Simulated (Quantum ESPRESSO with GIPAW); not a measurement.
# SrHfO3: how strain moves the 17O line

GIPAW runs (PBEsol, plane-wave PAW from pslibrary 1.0.0 recipes, cutoffs 55 and 330 Ry, one 5×5×5 mesh for all shielding runs; Quantum ESPRESSO with GIPAW, a patched development version; no spin-orbit coupling, no macroscopic shape term) on SrHfO3, space group I4/mcm before straining. The cell below is strained along the z axis of the cell given, with the other two held, and the atoms were let relax in pw.x at each strain but kept their fractional coordinates.

```
Hf Sr O
1.0
    -2.86399    2.86399    4.13294
     2.86399   -2.86399    4.13294
     2.86399    2.86399   -4.13294
Hf Sr O
2 2 6
Direct
  0.00000 0.00000 0.00000
  0.50000 0.50000 0.00000
  0.75000 0.25000 0.50000
  0.25000 0.75000 0.50000
  0.25000 0.25000 0.00000
  0.75000 0.75000 0.00000
  0.29954 0.79954 0.09909
  0.79954 0.70046 0.50000
  0.20046 0.29954 0.50000
  0.70046 0.20046 0.90091
```

The cell is a computed entry of the Materials Project; it need not be the form that is stable at ambient conditions.

The bonds are those of O(2) (atom 7; bound to Hf2Sr4). One row is withheld.

```
strain (%)  mean bond (Å)  σ_iso Hf (ppm)  σ_iso Sr (ppm)  σ_iso O(1) (ppm)  σ_iso O(2) (ppm)  span O(2) (ppm)
        -2         2.6069         4549.78         2862.59            -79.05            -82.50            223.2
      -1.5         2.6118         4555.20         2867.76            -78.06            -83.67            230.3
        -1         2.6168         4560.32         2872.80            -77.10            -84.85            237.4
         0         2.6266         4569.49         2882.41            -75.28            -87.27            251.5
      +0.5         2.6316               ?               ?                 ?                 ?                ?
        +1         2.6365         4577.45         2891.44            -73.58            -89.76            265.1
        +2         2.6465         4584.24         2899.92            -72.00            -92.29            278.4
```

**Task.** Fit σ_iso of O(2) against strain, judge whether a straight line is enough, and predict the withheld row at +0.5 %.

1. With n = 6: Σx = -1.500, Σy = -520.34, Σx² = 12.2500, Σxy = 101.015.

2. Slope b = (nΣxy − ΣxΣy)/(nΣx² − (Σx)²) = -2.45 ppm per %, intercept a = (Σy − bΣx)/n = -87.34 ppm.

3. Residuals (run less line), in the order of the table: -0.06, -0.01, +0.04, +0.07, +0.02, -0.06 ppm. They bend in one sense; the largest is 0.7 % of the range of σ, so a line serves for most purposes and a parabola takes up the rest: σ = -87.27 − 2.449 x − 0.031 x², with residuals of 0.01 ppm or less.

4. At +0.5 % (inside the fitted range) the line gives -88.56 ppm and the parabola -88.50 ppm.

5. The run gives:

```
strain (%)  mean bond (Å)  σ_iso Hf (ppm)  σ_iso Sr (ppm)  σ_iso O(1) (ppm)  σ_iso O(2) (ppm)  span O(2) (ppm)
      +0.5         2.6316         4573.63         2886.99            -74.41            -88.51            258.4
```

Prediction less run: the line misses by -0.05 ppm, the parabola by +0.01 ppm. By the parabola, a strain of +1 % changes σ of O(2) by -2.48 ppm and one of −1 % by +2.42 ppm; the mean slope is -2.45 ppm per %, or 2.5 ppm for 0.01 Å of mean bond length. The shift moves the opposite way, scaled by the slope of a reference line. Over the table σ of Hf goes from 4549.78 to 4584.24 ppm. Over the table σ of Sr goes from 2862.59 to 2899.92 ppm. Over the table σ of O(1) goes from -79.05 to -72.00 ppm. Zero strain is the database's lattice with relaxed atoms, not this functional's rest cell, and neither cutoff nor mesh was tested for the slopes. The omitted shape term, common to all sites, changes with strain too. This build of gipaw.x prints that it is not audited and that its numbers are no references by themselves. 17O is quadrupolar, so a real line also moves with the field gradient, which is not computed here. pw.x warned of eigenvalues not converged in some cycles of these runs, which then met the threshold.

Measured cost of this study's runs, whether or not they are used above (PBEsol, SrHfO3, 10 atoms, k-mesh 5×5×5, cutoff 55 Ry), all on 4 MPI ranks of Intel Xeon 6975P-C (Granite Rapids), shared host:

| program | run | runs | wall time |
| --- | --- | --- | --- |
| Quantum ESPRESSO's pw.x | SCF | 7 | 1.9 to 3.1 min each |
| Quantum ESPRESSO's gipaw.x | NMR shieldings | 7 | 10 min each |

Each time is that of one step. Some steps read the files of earlier runs, which need not all be listed here.

[Banner, clock, file and message-heading lines were taken out of the pw.x and gipaw.x logs.]

[Logs are printed without paths, hosts, clocks, repeated set-up lines and the standing remarks that a program may print on its own settings, such as how far it seeks lower states.]

[Hosts, paths, dates, database ids (printed as entryN), source tags and the programs' standing remarks are cut or masked in the printed files.]

[This study's Quantum ESPRESSO runs used a patched development version (8.0dev).]
